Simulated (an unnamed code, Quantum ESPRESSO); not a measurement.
# The valence band of LaB6 as photoemission sees it, part 3 of 3

Aim: the valence spectrum of LaB6 from He I to hard X-rays, and which orbitals make each feature.

The unnamed code and Quantum ESPRESSO 7.5; DFT, PBEsol, plane-wave PAW, default files, scalar-relativistic (the session's first sound run).

So far. Step 2 (Self-consistent run, DOS and bands): The DOS rests on a finite mesh, so a small value at the Fermi level is uncertain. At the Fermi level the DOS is 0.86 states/eV a cell, and on the broadened curves B 2p holds 45 % of the total there. Step 3 (With spin–orbit coupling): Of the bands kept, 2 cross the Fermi level on this path (spinor bands, one electron each).

## Step 6: A coarser DOS mesh

This step: DFT, PBEsol, plane-wave PAW, default files, scalar-relativistic (unnamed code).

A coarser mesh is cheaper; this run shows what it does to the DOS. The DOS is also smeared by Gaussians here, in place of tetrahedra.

The input, input.yaml:

```yaml
crystal:
  lattice:
    - [4.157, 0.0, 0.0]
    - [0.0, 4.157, 0.0]
    - [0.0, 0.0, 4.157]
  atoms:
    - { symbol: La, position: [0.0, 0.0, 0.0] }
    - { symbol: B, position: [0.5, 0.5, 0.8025] }
    - { symbol: B, position: [0.5, 0.5, 0.1975] }
    - { symbol: B, position: [0.5, 0.8025, 0.5] }
    - { symbol: B, position: [0.8025, 0.5, 0.5] }
    - { symbol: B, position: [0.5, 0.1975, 0.5] }
    - { symbol: B, position: [0.1975, 0.5, 0.5] }
kpoints:
  mp_grid: { grid: [8, 8, 8] }
scf:
  occupations: { method: fermi_dirac, width: 0.05 }
  n_extra_bands: 18
hamiltonian:
  xc: pbesol
  pseudopotentials: { kind: paw }
output:
  forces: true
  stress: true
  dos:
    projected: true
    de: 0.05
    e_range: [-28, 12]
    nscf_kmesh: { grid: [8, 8, 8] }
    method: { smearing: { sigma: 0.3, scheme: gaussian } }
```

The run is started by

```sh
> dft run input.yaml --threads 2 --pin off --max-ram 6144MiB --backend cpu --events-out ev --progress --plain --runs-dir out
```

Wall time 3.5 s (2 threads of Arm Neoverse V2, shared host); peak memory 0.38 GiB; 6.6 s of CPU time.

Numbers from this step:

| Item | Value |
| --- | --- |
| free energy | -7081.2090 eV |
| energy at zero smearing | -7081.2057 eV |
| smearing term TS | 0.006679 eV |
| Fermi energy | 11.89 eV |
| pressure | -3.836 GPa |
| share of occupied states in no projected shell | 0.0028 of the occupied states in the window |
| DOS at the Fermi level | 0.7804 states/eV/cell |

The DOS has structure finer than the step of the table below, so its rows give means over 1 eV, whole bins alone (the curve runs from -19.6 to 6.58 eV). Peaks (eV: height): total -16.7: 7.13, -14.5: 3.32, -4.4: 3.86, 2.1: 17.1; B 2p -14.5: 1.65, -5.7: 1.69, -4.4: 3.14, -2.9: 3.26; B 2s -14.5: 1.17, -9.4: 1.18, -8.0: 0.702, -6.9: 0.397; La 5d 3.6: 2.83, 5.3: 1.29; La 4f 2.1: 15.7.

Table of DOS by E, zero at the Fermi level; means over each step; 7 of 9 lines; values in states/eV/cell:

```csv
E (eV),total,B 2p,B 2s,La 5d,La 4f,La 6p,La 6s
-19,0,0,0,0,0,0,0
-18,0.0968,0.0101,0.0114,5.9e-4,0,0,7.0e-4
-17,4.88,0.409,0.185,0.0230,5.8e-4,0,0.0254
-16,1.03,0.0479,0.00577,0.00248,1.6e-4,0,0.00153
-15,1.09,0.513,0.403,0.0251,8.7e-4,0,0.0226
-14,0.908,0.455,0.316,0.0209,9.6e-4,0,0.00624
-13,0,7.2e-6,5.1e-6,0,0,0,0
-12,0,0,0,0,0,0,0
-11,0.0233,0.0113,0.00809,9.0e-4,0,4.2e-4,0.00113
-10,1.40,0.662,0.515,0.0798,0.00268,0.0634,0.0334
-9,2.33,1.15,0.850,0.131,0.00859,0.132,0.0256
-8,1.59,0.938,0.477,0.0890,0.00701,0.0627,0.00757
-7,1.32,0.863,0.314,0.0890,0.00666,0.0269,0.0105
-6,1.53,1.10,0.248,0.127,0.0108,0.0153,0.0129
-5,2.17,1.72,0.154,0.174,0.0176,0.0551,0.0168
-4,3.35,2.74,0.164,0.315,0.0391,0.0713,0.00444
-3,3.20,2.81,0.110,0.177,0.0630,0.0194,0.00672
-2,1.15,0.961,0.0199,0.116,0.0412,0.00388,0.00221
-1,0.526,0.291,0.00537,0.177,0.0463,5.6e-4,0.00103
0,0.869,0.389,0.0114,0.264,0.187,0.00134,0.00277
1,2.54,0.692,0.0453,0.357,1.39,0.00554,0.00534
2,11.7,0.599,0.0979,0.616,10.3,0.00180,0.00635
3,4.52,0.818,0.255,1.92,1.42,0.00351,0.0323
4,4.04,1.05,0.321,2.27,0.237,0.00573,0.0549
5,2.79,1.09,0.252,1.10,0.0819,0.00518,0.157
6,3.06,1.47,0.275,0.842,0.0413,0.00542,0.244
```

The two runs compared:

```csv
quantity,this run,base run,difference
DOS at the Fermi level (states/eV/cell),0.7804,0.863,-0.0826
```

## Step 7: The same cell in Quantum ESPRESSO

This step: DFT, PBEsol, plane waves, ultrasoft GBRV pseudopotentials, scalar-relativistic (Quantum ESPRESSO 7.5).

The main run's cell is run in Quantum ESPRESSO, with other potentials, to see which digits hang on the program.

The input, scf.in:

```
&control
  calculation = 'scf'
  prefix = 'pes'
  outdir = './tmp'
  pseudo_dir = './pp'
  tprnfor = .true.
  tstress = .true.
/
&system
  ibrav = 0
  nat = 7
  ntyp = 2
  ecutwfc = 40.0
  ecutrho = 200.0
  occupations = 'smearing'
  nbnd = 33
  smearing = 'fd'
  degauss = 0.00367
/
&electrons
  conv_thr = 7e-09
  mixing_beta = 0.5
  electron_maxstep = 120
/
ATOMIC_SPECIES
La 138.9055 la_pbesol_v1.uspp.F.UPF
B 10.8100 b_pbesol_v1.4.uspp.F.UPF
CELL_PARAMETERS angstrom
 4.157000000 0.000000000 0.000000000
 0.000000000 4.157000000 0.000000000
 0.000000000 0.000000000 4.157000000
ATOMIC_POSITIONS crystal
La 0.000000000 0.000000000 0.000000000
B 0.500000000 0.500000000 0.802500000
B 0.500000000 0.500000000 0.197500000
B 0.500000000 0.802500000 0.500000000
B 0.802500000 0.500000000 0.500000000
B 0.500000000 0.197500000 0.500000000
B 0.197500000 0.500000000 0.500000000
K_POINTS automatic
8 8 8 0 0 0
```

The run is started by

```sh
> OMP_NUM_THREADS=1 mpirun -n 2 pw.x -nk 2 -in scf.in > scf.out
```

Numbers from this step:

```yaml
free_energy: -1913.2300 eV
fermi_energy: 12.03 eV
pressure: -3.663 GPa
```

The run ends at a pressure of -3.66 GPa, with forces up to 0.63 eV/Å.

## Step 8: Quantum ESPRESSO: denser mesh

The levels for the density of states are solved on the fixed potential, without another SCF cycle.

nscf.in, as its differences from scf.in of step 7:

```diff
@@ -1,3 +1,3 @@
 &control
-  calculation = 'scf'
+  calculation = 'nscf'
   prefix = 'pes'
@@ -5,4 +5,3 @@
   pseudo_dir = './pp'
-  tprnfor = .true.
-  tstress = .true.
+  verbosity = 'high'
 /
@@ -23,2 +22,3 @@
   electron_maxstep = 120
+  diago_full_acc = .true.
 /
@@ -40,2 +40,2 @@
 K_POINTS automatic
-8 8 8 0 0 0
+12 12 12 0 0 0
```

The run is started by

```sh
> OMP_NUM_THREADS=1 mpirun -n 2 pw.x -nk 2 -in nscf.in > nscf.out
```

Numbers from this step:

```
Fermi energy : 12.12 eV
```

## Step 9: Projected DOS and spectra

projwfc.x splits the states by atom and shell, which the spectra need, since each shell has its own cross section.

The input, projwfc.in:

```
&projwfc
  prefix = 'pes'
  outdir = './tmp'
  filpdos = 'pes'
  ngauss = 0
  degauss = 0.00735
  DeltaE = 0.05
  Emin = -15.88
  Emax = 24.12
/
```

The run is started by

```sh
> OMP_NUM_THREADS=1 mpirun -n 2 projwfc.x -nk 2 -in projwfc.in > projwfc.out
```

Numbers from this step:

- share of occupied states in no projected shell: 0.0021 of the occupied states in the window
- DOS at the Fermi level: 0.8813 states/eV/cell

The DOS has structure finer than the step of the table below, so its rows give means over 1 eV, whole bins alone (the curve runs from -19.3 to 6.42 eV). Peaks (eV: height): total -16.8: 9.62, -14.7: 6.52, -3.3: 4.75, 2.1: 28.5; B 2p -14.7: 3.17, -4.6: 3.46, -4.0: 2.89, -3.3: 4.14; B 2s -14.7: 2.15, -9.7: 1.54, -8.5: 0.987, -7.9: 0.711; La 5d 3.4: 3.33, 5.2: 1.58; La 6p -16.8: 0.269, -14.7: 0.333, -9.7: 0.360, -4.7: 0.247.

DOS against E, zero at the Fermi level; means over each step; 7 of 9 lines; values in states/eV/cell:

```csv
E (eV),total,B 2p,B 2s,La 5d,La 6p,La 4f,La 6s
-18,0.118,0.00868,0.0120,3.5e-4,0.00931,0,3.8e-4
-17,5.86,0.438,0.161,0.0224,0.119,6.2e-4,0.0245
-16,0.0198,4.9e-4,1.2e-4,1.3e-5,7.2e-4,0,3.4e-5
-15,1.77,0.822,0.601,0.0352,0.0964,0.00120,0.0208
-14,0.227,0.109,0.0707,0.00318,0.0140,2.3e-4,5.9e-4
-13,0,0,0,0,0,0,0
-12,0,0,0,0,0,0,0
-11,0.0253,0.0124,0.00892,8.9e-4,3.7e-4,0,0.00132
-10,1.87,0.857,0.685,0.102,0.137,0.00311,0.0424
-9,2.08,1.01,0.733,0.110,0.188,0.00704,0.0151
-8,1.62,0.960,0.454,0.0873,0.0996,0.00591,0.00502
-7,1.05,0.688,0.226,0.0638,0.0544,0.00448,0.00656
-6,1.61,1.16,0.239,0.131,0.0424,0.00919,0.0112
-5,2.58,2.06,0.189,0.190,0.0947,0.0186,0.0163
-4,3.24,2.65,0.143,0.319,0.0703,0.0354,0.00424
-3,3.12,2.77,0.0988,0.148,0.0283,0.0542,0.00622
-2,0.964,0.783,0.0153,0.121,0.00473,0.0349,0.00157
-1,0.509,0.259,0.00602,0.194,0.00103,0.0432,0.00121
0,0.869,0.403,0.0141,0.269,0.00667,0.159,0.00247
1,2.23,0.734,0.0615,0.381,0.0389,0.970,0.00308
2,11.9,0.573,0.0981,0.644,0.0191,10.5,0.00924
3,5.11,0.796,0.282,2.22,0.0301,1.68,0.0461
4,3.83,1.01,0.306,2.06,0.0513,0.283,0.0492
5,2.98,1.15,0.282,1.11,0.0982,0.0982,0.167
```

## Step 10: Quantum ESPRESSO: bands

The bands are solved at chosen points on the fixed potential.

bands.in, as its differences from nscf.in of step 8:

```diff
@@ -1,3 +1,3 @@
 &control
-  calculation = 'nscf'
+  calculation = 'bands'
   prefix = 'pes'
@@ -39,3 +39,12 @@
 B 0.197500000 0.500000000 0.500000000
-K_POINTS automatic
-12 12 12 0 0 0
+K_POINTS crystal
+92
+ 0.00000000 0.00000000 0.00000000 1
+ 0.00000000 0.03333333 0.00000000 1
+ 0.00000000 0.06666667 0.00000000 1
+ 0.00000000 0.10000000 0.00000000 1
+ 0.00000000 0.13333333 0.00000000 1
+ 0.00000000 0.16666667 0.00000000 1
+ ! [... 84 more points ...]
+ 0.50000000 0.50000000 0.03333333 1
+ 0.50000000 0.50000000 0.00000000 1
```

The run is started by

```sh
> OMP_NUM_THREADS=1 mpirun -n 2 pw.x -nk 2 -in bands.in > bands.out
```

Electronic bands along the path, in eV, zero at the Fermi level; # counts the bands kept:

```csv
point,#6,#7,#8,#9,#10,#11,#12,#13
Γ,-6.92,-1.68,-1.68,-1.68,0.30,0.30,0.30,1.53
0.47 of the way,-4.83,-2.69,-2.69,-1.51,-1.32,1.40,1.40,1.74
X,-3.32,-3.32,-3.11,-2.47,-1.26,1.62,1.62,1.73
0.47 of the way,-4.55,-3.83,-2.95,-2.85,-0.92,1.24,2.18,2.22
M,-4.34,-4.34,-2.79,-2.79,1.18,1.18,2.24,2.27
0.47 of the way,-4.28,-4.17,-3.57,-2.41,0.04,0.20,2.10,2.12
Γ,-6.92,-1.68,-1.68,-1.68,0.30,0.30,0.30,1.53
0.47 of the way,-4.37,-3.92,-3.92,-3.16,1.12,1.12,1.14,2.15
R,-4.61,-2.27,-2.27,-2.27,1.75,2.03,2.03,2.03
0.53 of the way,-4.36,-4.09,-3.23,-2.65,0.27,1.80,1.84,2.13
X,-3.32,-3.32,-3.11,-2.47,-1.26,1.62,1.62,1.73
jump to R,-4.61,-2.27,-2.27,-2.27,1.75,2.03,2.03,2.03
0.53 of the way,-4.54,-4.18,-2.45,-2.45,1.64,1.64,2.10,2.12
M,-4.34,-4.34,-2.79,-2.79,1.18,1.18,2.24,2.27
```

Of the bands kept, 1 crosses the Fermi level on this path.

## Step 11: Other settings: scf.lower_state_search = "standard"

This step: DFT, PBEsol, plane-wave PAW, default files, scalar-relativistic; changed: scf.lower_state_search = "standard" (unnamed code).

Some settings are changed to see whether the read-outs move.

input.yaml: that of step 6 with these lines changed.

```diff
@@ -18,2 +18,3 @@
   n_extra_bands: 18
+  lower_state_search: standard
 hamiltonian:
@@ -28,3 +29,2 @@
     e_range: [-28, 12]
-    nscf_kmesh: { grid: [8, 8, 8] }
-    method: { smearing: { sigma: 0.3, scheme: gaussian } }
+    nscf_kmesh: { grid: [14, 14, 14] }
```

The run is started by

```sh
> dft run input.yaml --threads 2 --pin off --max-ram 6144MiB --backend cpu --events-out ev --progress --plain --runs-dir out
```

Wall time 6.2 s (2 threads); peak memory 0.4 GiB.

Numbers from this step:

```
free energy                                    : -7081.2090 eV
Fermi energy                                   : 11.89 eV
pressure                                       : -3.836 GPa
share of occupied states in no projected shell : 0.0029 of the occupied states in the window
DOS at the Fermi level                         : 0.863 states/eV/cell
```

The DOS has structure finer than the step of the table below, so its rows give means over 1 eV, whole bins alone (the curve runs from -18.9 to 6.47 eV). Peaks (eV: height): total -16.6: 12.3, -14.6: 8.27, -9.6: 4.64, 2.0: 35.2; B 2p -14.6: 4.15, -4.3: 3.34, -4.0: 3.72, -3.3: 3.43; B 2s -17.1: 0.562, -14.6: 2.92, -9.6: 1.74, 4.2: 0.448; La 5d -4.0: 0.453, 2.0: 0.888, 3.4: 3.22, 5.4: 1.64; La 4f 2.0: 33.3.

Table of DOS by E, zero at the Fermi level; means over each step; 7 of 9 lines; values in states/eV/cell:

```
E (eV)    total     B 2p     B 2s    La 5d    La 4f    La 6p    La 6s
   -18  0.00915   8.6e-4  0.00156   3.1e-5        0        0   3.4e-5
   -17     5.90    0.465    0.200   0.0260   7.3e-4        0   0.0274
   -16   0.0892  0.00128   1.8e-5   4.6e-5        0        0   1.0e-5
   -15     1.63    0.782    0.594   0.0395  0.00135        0   0.0279
   -14    0.369    0.186    0.126  0.00653   4.9e-4        0  0.00124
   -13        0        0        0        0        0        0        0
   -12        0        0        0        0        0        0        0
   -11  0.00580  0.00282  0.00202   2.4e-4        0   4.9e-5   3.0e-4
   -10     1.73    0.820    0.639   0.0993  0.00337   0.0797   0.0404
    -9     2.15     1.08    0.776    0.121  0.00858    0.121   0.0204
    -8     1.71     1.03    0.492   0.0956  0.00753   0.0634  0.00768
    -7     1.07    0.707    0.246   0.0739  0.00498   0.0227   0.0108
    -6     1.50     1.07    0.250    0.127   0.0109   0.0136   0.0117
    -5     2.43     1.93    0.185    0.179   0.0202   0.0672   0.0170
    -4     3.28     2.69    0.145    0.328   0.0395   0.0618  0.00401
    -3     3.27     2.90    0.109    0.165   0.0657   0.0177  0.00722
    -2    0.957    0.782   0.0162    0.112   0.0386  0.00355  0.00175
    -1    0.493    0.249  0.00535    0.184   0.0483   2.9e-4  0.00111
     0    0.919    0.408   0.0120    0.272    0.208  0.00161  0.00288
     1     2.59    0.709   0.0478    0.352     1.42  0.00580  0.00538
     2     12.2    0.590    0.102    0.651     10.8  0.00140  0.00650
     3     4.24    0.826    0.272     2.08    0.947  0.00360   0.0361
     4     3.96     1.07    0.315     2.21    0.212  0.00602   0.0481
     5     2.88     1.16    0.250     1.10   0.0784  0.00522    0.173
```

Simulated valence spectra by photon energy, shown to 13 eV, since a deeper line would dwarf them at some energies; the 100 % can be that line's tail at the edge; this run's widths, added to any smearing of the DOS itself: Gaussian 0.3 eV, Lorentzian 0.05 eV. The intensity by binding energy, zero at the Fermi level; values in % of the maximum within 13 eV:

| binding energy (eV) | 21.2 eV | 100 eV | 1486.7 eV | 5950 eV | 9251.7 eV |
| --- | --- | --- | --- | --- | --- |
| -1.0 | 0.225 | 0.249 | 0.355 | 0.210 | 0.159 |
| -0.5 | 0.449 | 0.625 | 0.840 | 0.387 | 0.264 |
| 0.0 | 11.7 | 24.1 | 29.5 | 10.0 | 5.78 |
| 0.5 | 19.2 | 28.1 | 43.4 | 16.7 | 9.71 |
| 1.0 | 14.4 | 14.0 | 29.1 | 12.4 | 7.32 |
| 1.5 | 18.6 | 14.8 | 24.0 | 10.1 | 5.98 |
| 2.0 | 24.1 | 17.7 | 20.7 | 8.63 | 5.20 |
| 2.5 | 49.1 | 30.9 | 18.7 | 7.26 | 4.57 |
| 3.0 | 94.9 | 58.3 | 35.5 | 14.6 | 9.37 |
| 3.5 | 80.7 | 47.3 | 43.9 | 20.9 | 13.7 |
| 4.0 | 94.2 | 51.5 | 58.3 | 31.6 | 22.1 |
| 4.5 | 89.8 | 46.1 | 50.2 | 33.5 | 26.7 |
| 5.0 | 56.5 | 36.6 | 38.5 | 34.3 | 32.8 |
| 5.5 | 53.5 | 34.4 | 43.7 | 42.1 | 41.2 |
| 6.0 | 36.1 | 28.1 | 28.3 | 20.4 | 17.7 |
| 6.5 | 36.7 | 32.0 | 27.2 | 15.1 | 11.0 |
| 7.0 | 17.3 | 15.6 | 13.7 | 8.74 | 6.98 |
| 7.5 | 40.1 | 37.3 | 28.8 | 15.7 | 11.3 |
| 8.0 | 37.7 | 40.1 | 30.6 | 18.5 | 14.4 |
| 8.5 | 39.1 | 45.9 | 36.3 | 23.3 | 18.9 |
| 9.0 | 45.3 | 58.2 | 47.8 | 34.1 | 29.4 |
| 9.5 | 70.4 | 93.4 | 90.5 | 86.7 | 85.2 |
| 10.0 | 27.1 | 36.2 | 42.5 | 55.7 | 60.1 |
| 10.5 | 4.32 | 5.83 | 8.23 | 12.7 | 14.1 |
| 11.0 | 0.458 | 0.603 | 1.07 | 1.44 | 1.41 |
| 11.5 | - | 0.361 | 0.894 | 1.27 | 1.20 |
| 12.0 | - | 0.284 | 0.938 | 1.39 | 1.30 |
| 12.5 | - | 0.270 | 1.10 | 1.68 | 1.56 |

Maxima picked by a test of local sharpness, so broad peaks and shoulders can be missing; peaks within 0.45 eV of a curve's cut are left out. Valence peaks, by row, the first 40 of 44 rows:

| photon energy (eV) | binding energy (eV) | height (% of the maximum within 13 eV) | main shell | its share (%) |
| --- | --- | --- | --- | --- |
| 21.2 | 9.6 | 75.27 | B 2p | 59.21 |
| 21.2 | 7.65 | 43.19 | B 2p | 72.24 |
| 21.2 | 6.55 | 37.03 | B 2p | 73.2 |
| 21.2 | 5.35 | 58.26 | B 2p | 80.04 |
| 21.2 | 4.25 | 100 | B 2p | 81.24 |
| 21.2 | 3.2 | 99.23 | B 2p | 88.27 |
| 21.2 | 1.7 | 23.62 | B 2p | 76.26 |
| 21.2 | 0.3 | 21.27 | La 5d | 49.72 |
| 100 | 17.05 | 71.46 | La 5p | 63.68 |
| 100 | 14.6 | 121.4 | B 2s | 75.8 |
| 100 | 9.6 | 100 | B 2s | 77.45 |
| 100 | 7.7 | 42.08 | B 2s | 65.83 |
| 100 | 6.55 | 32.49 | B 2s | 59.52 |
| 100 | 5.35 | 35.97 | B 2p | 50.84 |
| 100 | 4.1 | 53.44 | B 2p | 58.65 |
| 100 | 3.2 | 60.99 | B 2p | 56.32 |
| 100 | 1.7 | 17.8 | La 4f | 54.68 |
| 100 | 0.2 | 38.72 | La 4f | 86.66 |
| 1487 | 16.75 | 2398 | La 5p | 99.65 |
| 1487 | 14.6 | 237.9 | La 5p | 69.72 |
| 1487 | 9.6 | 100 | B 2s | 44.63 |
| 1487 | 7.7 | 31.9 | B 2s | 50.04 |
| 1487 | 6.55 | 27.37 | La 5d | 48.73 |
| 1487 | 5.35 | 46.77 | La 5d | 51.94 |
| 1487 | 4.25 | 62.6 | La 5d | 73.65 |
| 1487 | 3.35 | 45.54 | La 5d | 65.01 |
| 1487 | 2.1 | 21.94 | La 5d | 69.9 |
| 1487 | 0.25 | 51.11 | La 5d | 60.57 |
| 5950 | 16.75 | 4028 | La 5p | 99.81 |
| 5950 | 14.6 | 321.4 | La 5p | 86.84 |
| 5950 | 9.65 | 100 | La 5s | 55.12 |
| 5950 | 6.6 | 15.42 | La 5d | 43.15 |
| 5950 | 5.35 | 46.94 | La 5s | 58.94 |
| 5950 | 4.3 | 37.45 | La 5d | 62.33 |
| 5950 | 2.1 | 9.184 | La 5d | 85.52 |
| 5950 | 0.3 | 18.31 | La 5d | 87.58 |
| 9252 | 16.75 | 3728 | La 5p | 99.8 |
| 9252 | 14.6 | 292.2 | La 5p | 88.36 |
| 9252 | 9.65 | 100 | La 5s | 66.01 |
| 9252 | 6.65 | 11.49 | B 2s | 32.88 |

Spectra as before, but with a recipe of its own (widths, and in some runs the light), which changes peak heights and what is resolved: Gaussian 0.3 eV, Lorentzian 0.05 eV plus 0 times the binding energy, linear light, analyser at 10°, Fermi edge at 20 K; some photon energies differ too.

The free energy moves by 0.0 meV an atom against the base run, the DOS at the Fermi level from 0.86 to 0.86 states/eV.

## Step 12: Cross-check between programs

Same cell, functional and SCF mesh; potentials, basis and cutoffs are each program's own. Levels count from each run's own zero.

| quantity | unnamed code | QE |
| --- | --- | --- |

## Step 13: What came out

```yaml
least_gap_on_the_mesh_and_the_path: under 0.05 eV or none
strongest_listed_peak_within_13_ev_of_the_zero_at_1486p7_ev: 9.6 eV binding, led by B 2s
strongest_listed_peak_within_13_ev_of_the_zero_at_21p2_ev: 3.1 eV binding, mostly B 2p
pbesol_9p7_s_on_2_threads: no clear gap, highest Al Kα peak within 13 eV at 9.6 eV (B 2s)
spin_orbit_2p3_min_on_2_threads: no clear gap, highest Al Kα peak within 13 eV at 9.7 eV (B 2s)
u_11_s_on_2_threads: no clear gap, highest Al Kα peak within 13 eV at 9.8 eV (B 2s)
lda_9p5_s_on_2_threads: no clear gap, highest Al Kα peak within 13 eV at 9.5 eV (B 2s)
coarse_dos_3p5_s_on_2_threads: no clear gap, highest Al Kα peak within 13 eV at 9.4 eV (B 2s)
qe: no clear gap, highest Al Kα peak within 13 eV at 9.6 eV (B 2s)
other_settings_6p2_s_on_2_threads: no clear gap, highest Al Kα peak within 13 eV at 9.6 eV (B 2s)
```

What this shows: LaB6 is without a gap at the base level, and its valence spectrum changes with photon energy as the shells' cross sections do. At 21.2 eV the valence spectrum has its highest listed peaks within 10.8 eV at 3.1 eV (B 2p), 4.2 eV (B 2p) and 9.4 eV (B 2p). At 1486.7 eV the valence spectrum has its highest listed peaks within 13 eV at 0.3 eV (La 5d), 2.1 eV (La 5d), 4.2 eV (La 5d), 5.3 eV (La 5d) and 9.6 eV (mixed, B 2s leading), and the deeper La 5p line at 16.9 eV is higher still (without the spin–orbit splitting that a measurement shows). The shell named is the one with most of the intensity, cross sections included, not always the one with most states there. At 21.2 eV the area is led by B 2p (75 %), at 8047.8 eV by La 5p (92 %), a shell that the model's window at 21.2 eV leaves out. These are Kohn–Sham levels; self-energy shifts and satellites are missing. Each run has its own recipe for the spectra (widths, photon energies, in some runs the light), so peak heights and places can differ between runs for that reason too.

[Logs are printed without paths, hosts, clocks, repeated set-up lines and the standing remarks that a program may print on its own settings, such as how far it seeks lower states.]

[Hosts, paths, dates, database ids (printed as entryN), source tags and the programs' standing remarks are cut or masked in the printed files.]

[Maps of the electrostatic potential energy from the unnamed code leave out the sawtooth potential of an applied field or a dipole correction, so their vacuum need not be flat; work functions include it.]

[Peak lists hold at most the 14 tallest peaks of each spectrum; further lines can be left out.]
